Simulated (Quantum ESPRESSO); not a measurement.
# Monolayer TlF: surface electronic structure, part 2 of 11

Aim: the bands that angle-resolved photoemission would see on monolayer TlF, and the vacuum level.

Quantum ESPRESSO 7.5; DFT, PBE, plane waves, ultrasoft GBRV pseudopotentials, scalar-relativistic (the session's first sound run).

So far, gap on the k-mesh (eV): step 2 (the crystal that the slab is cut from) 1.94.

## 3. Relaxing the atoms

Levels and vacuum steps follow bond lengths, so the atoms are relaxed first. A dispersion term is on.

The cell differs from the one that the last finished run ended in (a 4.098 → 3.776 Å, b 3.994 → 3.776 Å, c 3.776 → 15.000 Å, α 63.6 → 90.0°, β 60.8 → 90.0°, γ 55.6 → 93.4°).

The input, relax.in:

```
&control
  calculation = 'relax'
  prefix = 'pes'
  outdir = './tmp'
  pseudo_dir = './pp'
  tprnfor = .true.
  nstep = 45
  forc_conv_thr = 0.00117
/
&system
  ibrav = 0
  nat = 2
  ntyp = 2
  ecutwfc = 40.0
  ecutrho = 200.0
  occupations = 'smearing'
  nbnd = 18
  smearing = 'fd'
  degauss = 0.00147
  vdw_corr = 'dft-d3'
  dftd3_version = 4
/
&electrons
  conv_thr = 2e-09
  mixing_beta = 0.3
  electron_maxstep = 120
  mixing_mode = 'local-TF'
/
&ions
/
ATOMIC_SPECIES
Tl 204.3800 tl_pbe_v1.2.uspp.F.UPF
F 18.9984 f_pbe_v1.4.uspp.F.UPF
CELL_PARAMETERS angstrom
 3.775825241 -0.000000000 0.000000000
 -0.222641726 3.769255485 0.000000000
 0.000000000 0.000000000 15.000000000
ATOMIC_POSITIONS crystal
Tl 0.500000000 0.500000000 0.500000000
F 0.000000000 0.000000000 0.500000000
K_POINTS automatic
6 6 1 0 0 0
```

Started as:

```bash
OMP_NUM_THREADS=1 mpirun -n 8 pw.x -nk 4 -in relax.in > relax.out
```

The log of the run:

```text
[banner, memory and clock lines left out]
Program PWSCF v.7.5 starts

          URL

     Message from routine setup:
     using ibrav=0 with symmetry is DISCOURAGED, use correct ibrav instead

     bravais-lattice index     =            0
     lattice parameter (alat)  =       7.1353  a.u.
     unit-cell volume          =    1440.6395 (a.u.)^3
     number of atoms/cell      =            2
     number of atomic types    =            2
     number of electrons       =        20.00
     number of Kohn-Sham states=           18
     kinetic-energy cutoff     =      40.0000  Ry
     charge density cutoff     =     200.0000  Ry
     scf convergence threshold =      2.0E-09
     mixing beta               =       0.3000
     number of iterations used =            8  local-TF  mixing
     energy convergence thresh.=      1.0E-04
     force convergence thresh. =      1.2E-03
     Exchange-correlation=  SLA  PW   PBX  PBC
                           (   1   4   3   4   0   0   0)
     nstep                     =           45

     celldm(1)=   7.135276  celldm(2)=   0.000000  celldm(3)=   0.000000
     celldm(4)=   0.000000  celldm(5)=   0.000000  celldm(6)=   0.000000

     crystal axes: (cart. coord. in units of alat)
               a(1) = (   1.000000  -0.000000   0.000000 )
               a(2) = (  -0.058965   0.998260   0.000000 )
               a(3) = (   0.000000   0.000000   3.972641 )

     reciprocal axes: (cart. coord. in units 2 pi/alat)
               b(1) = (  1.000000  0.059068 -0.000000 )
               b(2) = (  0.000000  1.001743 -0.000000 )
               b(3) = ( -0.000000 -0.000000  0.251722 )

     PseudoPot. # 1 for Tl read from file:
     ./pp/tl_pbe_v1.2.uspp.F.UPF
     Pseudo is Ultrasoft + core correction, Zval = 13.0
     Generated by new atomic code, or converted to UPF format
     Using radial grid of  899 points,  6 beta functions with:
                l(1) =   0
                l(2) =   0
                l(3) =   1
                l(4) =   1
                l(5) =   2
                l(6) =   2
     Q(r) pseudized with  6 coefficients,  rinner =    1.100   1.100   1.100
                                                       1.100   1.100

     PseudoPot. # 2 for F  read from file:
     ./pp/f_pbe_v1.4.uspp.F.UPF
     Pseudo is Ultrasoft, Zval =  7.0
     Generated by new atomic code, or converted to UPF format
     Using radial grid of  799 points,  4 beta functions with:
                l(1) =   0
                l(2) =   0
                l(3) =   1
                l(4) =   1
     Q(r) pseudized with  8 coefficients,  rinner =    0.950   0.950   0.950

     atomic species   valence    mass     pseudopotential
     Tl               13.00   204.38000     Tl( 1.00)
     F                 7.00    18.99840     F ( 1.00)

      4 Sym. Ops., with inversion, found

   Cartesian axes

     site n.     atom                  positions (alat units)
         1        Tl     tau(   1) = (   0.4705175   0.4991300   1.9863207  )
         2        F      tau(   2) = (   0.0000000   0.0000000   1.9863207  )

     DFT-D3 Dispersion Correction (3-body terms):
       Reference C6 values for interpolation:

         atom   Coordination number   C6
         F          0.000            19.38
         F          0.998            14.27
         Tl         0.000          1584.48
         Tl         0.927          1557.24
         Tl         1.930           975.48
         Tl         2.942           779.21

       Values used:

         atom   Coordination number  R0_AB[au]  C6      C8
         Tl         2.422            4.075    879.10 160363.09
         F          1.555            2.173     14.27    244.16

         Molecular C6 ( Ry / a.u.^6 ) =      1089.96

     number of k points=    20  Fermi-Dirac smearing, width (Ry)=  0.0015
                       cart. coord. in units 2pi/alat
        k(    1) = (   0.0000000   0.0000000   0.0000000), wk =   0.0555556
        k(    2) = (   0.0000000   0.1669572   0.0000000), wk =   0.1111111
        k(    3) = (   0.0000000   0.3339143   0.0000000), wk =   0.1111111
        k(    4) = (   0.0000000  -0.5008715   0.0000000), wk =   0.0555556
        k(    5) = (   0.1666667   0.0098446   0.0000000), wk =   0.1111111
        k(    6) = (   0.1666667   0.1768018   0.0000000), wk =   0.1111111
        k(    7) = (   0.1666667   0.3437590   0.0000000), wk =   0.1111111
        k(    8) = (   0.1666667  -0.4910269   0.0000000), wk =   0.1111111
        k(    9) = (   0.1666667  -0.3240697   0.0000000), wk =   0.1111111
        k(   10) = (   0.1666667  -0.1571125   0.0000000), wk =   0.1111111
        k(   11) = (   0.3333333   0.0196893   0.0000000), wk =   0.1111111
        k(   12) = (   0.3333333   0.1866464   0.0000000), wk =   0.1111111
        k(   13) = (   0.3333333   0.3536036   0.0000000), wk =   0.1111111
        k(   14) = (   0.3333333  -0.4811822   0.0000000), wk =   0.1111111
        k(   15) = (   0.3333333  -0.3142251   0.0000000), wk =   0.1111111
        k(   16) = (   0.3333333  -0.1472679   0.0000000), wk =   0.1111111
        k(   17) = (  -0.5000000  -0.0295339   0.0000000), wk =   0.0555556
        k(   18) = (  -0.5000000   0.1374233   0.0000000), wk =   0.1111111
        k(   19) = (  -0.5000000   0.3043804   0.0000000), wk =   0.1111111
        k(   20) = (  -0.5000000  -0.5304054   0.0000000), wk =   0.0555556

     Dense  grid:    68735 G-vectors     FFT dimensions: (  36,  36, 128)

     Smooth grid:    49269 G-vectors     FFT dimensions: (  30,  30, 120)

     Check: negative core charge=   -0.000005

     Initial potential from superposition of free atoms

     starting charge      19.9951, renormalised to      20.0000

     negative rho (up, down):  5.328E-02 0.000E+00
     Starting wfcs are   13 randomized atomic wfcs +    5 random wfcs

     per-process dynamical memory:    35.5 Mb

     Self-consistent Calculation

     iteration #  1     ecut=    40.00 Ry     beta= 0.30
     Davidson diagonalization with overlap
     ethr =  1.00E-02,  avg # of iterations =  8.7

     negative rho (up, down):  5.237E-02 0.000E+00

     total energy              =    -193.71942917 Ry
     estimated scf accuracy    <       0.37105421 Ry

     iteration #  2     ecut=    40.00 Ry     beta= 0.30
     Davidson diagonalization with overlap
     ethr =  1.86E-03,  avg # of iterations =  1.0

     negative rho (up, down):  5.163E-02 0.000E+00

     total energy              =    -193.64824475 Ry
     estimated scf accuracy    <       0.18593155 Ry

     iteration #  3     ecut=    40.00 Ry     beta= 0.30
     Davidson diagonalization with overlap
[...]
Davidson diagonalization with overlap
     ethr =  4.10E-05,  avg # of iterations =  3.5

     negative rho (up, down):  5.327E-02 0.000E+00

     total energy              =    -193.66556995 Ry
     estimated scf accuracy    <       0.00026140 Ry

     iteration # 10     ecut=    40.00 Ry     beta= 0.30
     Davidson diagonalization with overlap
     ethr =  1.31E-06,  avg # of iterations =  7.0

     negative rho (up, down):  5.337E-02 0.000E+00

     total energy              =    -193.66542292 Ry
     estimated scf accuracy    <       0.00122475 Ry

     iteration # 11     ecut=    40.00 Ry     beta= 0.30
     Davidson diagonalization with overlap
     ethr =  1.31E-06,  avg # of iterations =  5.0

     negative rho (up, down):  5.311E-02 0.000E+00

     total energy              =    -193.66561668 Ry
     estimated scf accuracy    <       0.00000252 Ry

     iteration # 12     ecut=    40.00 Ry     beta= 0.30
     Davidson diagonalization with overlap
     ethr =  1.26E-08,  avg # of iterations =  4.2

     negative rho (up, down):  5.297E-02 0.000E+00

     total energy              =    -193.66561419 Ry
     estimated scf accuracy    <       0.00002192 Ry

     iteration # 13     ecut=    40.00 Ry     beta= 0.30
     Davidson diagonalization with overlap
     ethr =  1.26E-08,  avg # of iterations =  2.4

     negative rho (up, down):  5.294E-02 0.000E+00

     total energy              =    -193.66561700 Ry
     estimated scf accuracy    <       0.00000068 Ry

     iteration # 14     ecut=    40.00 Ry     beta= 0.30
     Davidson diagonalization with overlap
     ethr =  3.42E-09,  avg # of iterations =  2.0

     negative rho (up, down):  5.294E-02 0.000E+00

     total energy              =    -193.66561670 Ry
     estimated scf accuracy    <       0.00000117 Ry

     iteration # 15     ecut=    40.00 Ry     beta= 0.30
     Davidson diagonalization with overlap
     ethr =  3.42E-09,  avg # of iterations =  2.0

     negative rho (up, down):  5.295E-02 0.000E+00

     total energy              =    -193.66561681 Ry
     estimated scf accuracy    <       0.00000008 Ry

     iteration # 16     ecut=    40.00 Ry     beta= 0.30
     Davidson diagonalization with overlap
     ethr =  3.83E-10,  avg # of iterations =  3.0

     negative rho (up, down):  5.295E-02 0.000E+00

     total energy              =    -193.66561684 Ry
     estimated scf accuracy    <          3.0E-09 Ry

     iteration # 17     ecut=    40.00 Ry     beta= 0.30
     Davidson diagonalization with overlap
     ethr =  1.48E-11,  avg # of iterations =  4.2

     negative rho (up, down):  5.295E-02 0.000E+00

     End of self-consistent calculation

          k = 0.0000 0.0000 0.0000 (  6151 PWs)   bands (ev):

   -23.4873 -12.4052 -12.3841 -12.3256 -12.2885 -12.0864  -6.8103  -5.3825
    -5.1349  -5.1106  -0.0260   1.5090   2.6809   2.7356   5.5713   5.8800
     5.9431   6.4889

          k = 0.0000 0.1670 0.0000 (  6150 PWs)   bands (ev):

   -23.4735 -12.4211 -12.3409 -12.3390 -12.2960 -12.1371  -7.1742  -5.1104
    -5.0333  -4.6416   0.1265   1.7925   2.9349   2.9692   4.1813   5.7380
     6.0983   6.2593

          k = 0.0000 0.3339 0.0000 (  6145 PWs)   bands (ev):

   -23.4457 -12.4617 -12.3831 -12.2979 -12.2468 -12.2322  -7.5787  -4.8770
    -4.8323  -3.5014   0.5163   1.5529   2.7431   3.6285   3.9866   5.4884
     5.8129   6.2562

          k = 0.0000-0.5009 0.0000 (  6170 PWs)   bands (ev):

   -23.4318 -12.4842 -12.4058 -12.2973 -12.2830 -12.1961  -7.7149  -4.7981
    -4.6965  -2.7326   0.3731   0.7859   4.1021   4.1160   4.2446   5.1216
     5.3174   5.5005

          k = 0.1667 0.0098 0.0000 (  6150 PWs)   bands (ev):

   -23.4735 -12.4211 -12.3410 -12.3390 -12.2960 -12.1371  -7.1742  -5.1104
    -5.0333  -4.6416   0.1265   1.7925   2.9349   2.9692   4.1813   5.7380
     6.0983   6.2593

          k = 0.1667 0.1768 0.0000 (  6134 PWs)   bands (ev):

   -23.4590 -12.4147 -12.3447 -12.3149 -12.3134 -12.1882  -7.3365  -5.2628
    -4.9581  -3.9363   0.3016   2.1009   3.1917   3.2225   4.1016   4.3747
     5.9456   6.6522

          k = 0.1667 0.3438 0.0000 (  6168 PWs)   bands (ev):

   -23.4385 -12.4333 -12.3798 -12.3199 -12.2413 -12.2135  -7.4643  -5.2097
    -4.8400  -3.2040   0.7517   1.7570   3.0875   3.9555   4.0245   4.6816
     5.6999   6.3995

          k = 0.1667-0.4910 0.0000 (  6161 PWs)   bands (ev):

   -23.4326 -12.4378 -12.4013 -12.3155 -12.2327 -12.1690  -7.4837  -5.0537
    -4.7978  -3.1091   0.9212   1.0593   4.1844   4.3563   4.4744   4.7344
     5.4016   5.6499

          k = 0.1667-0.3241 0.0000 (  6138 PWs)   bands (ev):

[...]
5.7927   6.6831

          k = 0.1667-0.1571 0.0000 (  6137 PWs)   bands (ev):

[...]
5.9318   6.5549

          k = 0.3333 0.0197 0.0000 (  6145 PWs)   bands (ev):

[...]
5.8129   6.2562

          k = 0.3333 0.1866 0.0000 (  6168 PWs)   bands (ev):

[...]
5.6999   6.3995

          k = 0.3333 0.3536 0.0000 (  6184 PWs)   bands (ev):

[...]
6.2710   6.4742

          k = 0.3333-0.4812 0.0000 (  6159 PWs)   bands (ev):

[...]
6.1252   6.3565

          k = 0.3333-0.3142 0.0000 (  6146 PWs)   bands (ev):

[...]
6.4827   6.7930

          k = 0.3333-0.1473 0.0000 (  6138 PWs)   bands (ev):

[...]
5.7927   6.6831

          k =-0.5000-0.0295 0.0000 (  6170 PWs)   bands (ev):

   -23.4318 -12.4842 -12.4058 -12.2973 -12.2830 -12.1961  -7.7149  -4.7981
    -4.6965  -2.7326   0.3731   0.7859   4.1021   4.1160   4.2445   5.1216
     5.3174   5.4990

          k =-0.5000 0.1374 0.0000 (  6161 PWs)   bands (ev):

   -23.4326 -12.4378 -12.4013 -12.3155 -12.2327 -12.1690  -7.4837  -5.0537
    -4.7978  -3.1091   0.9212   1.0593   4.1844   4.3563   4.4744   4.7344
     5.4016   5.6499

          k =-0.5000 0.3044 0.0000 (  6159 PWs)   bands (ev):

   -23.4343 -12.3975 -12.3698 -12.3464 -12.1260 -12.0914  -6.7860  -5.6581
    -4.7971  -4.1374   1.7529   1.9703   3.1701   5.0926   5.1525   5.5850
     6.1252   6.3565

          k =-0.5000-0.5304 0.0000 (  6172 PWs)   bands (ev):

   -23.4351 -12.4025 -12.3551 -12.3470 -12.0693 -12.0419  -5.9923  -5.8813
    -5.1619  -4.7967   2.2496   2.3386   3.0064   5.6976   6.2596   6.2868
     6.5620   6.8323

     the Fermi energy is    -0.6476 ev

!    total energy              =    -193.66561684 Ry
     estimated scf accuracy    <          4.3E-10 Ry
     smearing contrib. (-TS)   =      -0.00000000 Ry
     internal energy E=F+TS    =    -193.66561684 Ry

     The total energy is F=E-TS. E is the sum of the following terms:
     one-electron contribution =    -408.96406926 Ry
     hartree contribution      =     213.53525889 Ry
     xc contribution           =     -71.41573298 Ry
     ewald contribution        =      73.18911598 Ry
     DFT-D3 Dispersion         =      -0.01018948 Ry

     convergence has been achieved in  17 iterations

     negative rho (up, down):  5.295E-02 0.000E+00

     Forces acting on atoms (cartesian axes, Ry/au):

     atom    1 type  1   force =     0.00000000    0.00000000    0.00000000
     atom    2 type  2   force =     0.00000000    0.00000000    0.00000000

     Total force =     0.000000     Total SCF correction =     0.000000

     BFGS Geometry Optimization
     Energy error            =      0.0E+00 Ry
     Gradient error          =      0.0E+00 Ry/Bohr

     bfgs converged in   1 scf cycles and   0 bfgs steps
     (criteria: energy <  1.0E-04 Ry, force <  1.2E-03 Ry/Bohr)

     End of BFGS Geometry Optimization

     Final energy             =    -193.6656168442 Ry
Begin final coordinates

ATOMIC_POSITIONS (crystal)
Tl               0.5000000000        0.5000000000        0.5000000000
F                0.0000000000        0.0000000000        0.5000000000
End final coordinates

     XML data file, charge density, pseudopotentials, collected wavefunctions

                                        0.00s GPU  (     369 calls)
```

The job ended after 20 s (8 MPI ranks of Arm Neoverse N1, shared host).

The forces vanish from the start, and no atom moves.

This step gave:

| Item | Value |
| --- | --- |
| free energy | -2634.9550 eV |
| Fermi energy | -0.6476 eV |
| gap on the k-mesh | 2.707 eV |

(Part 2 of 11 ends here.)

[Logs are printed without paths, hosts, clocks, repeated set-up lines and the standing remarks that a program may print on its own settings, such as how far it seeks lower states.]

[Hosts, paths, dates, database ids (printed as entryN), source tags and the programs' standing remarks are cut or masked in the printed files.]

[Maps of the electrostatic potential energy from the unnamed code leave out the sawtooth potential of an applied field or a dipole correction, so their vacuum need not be flat; work functions include it.]
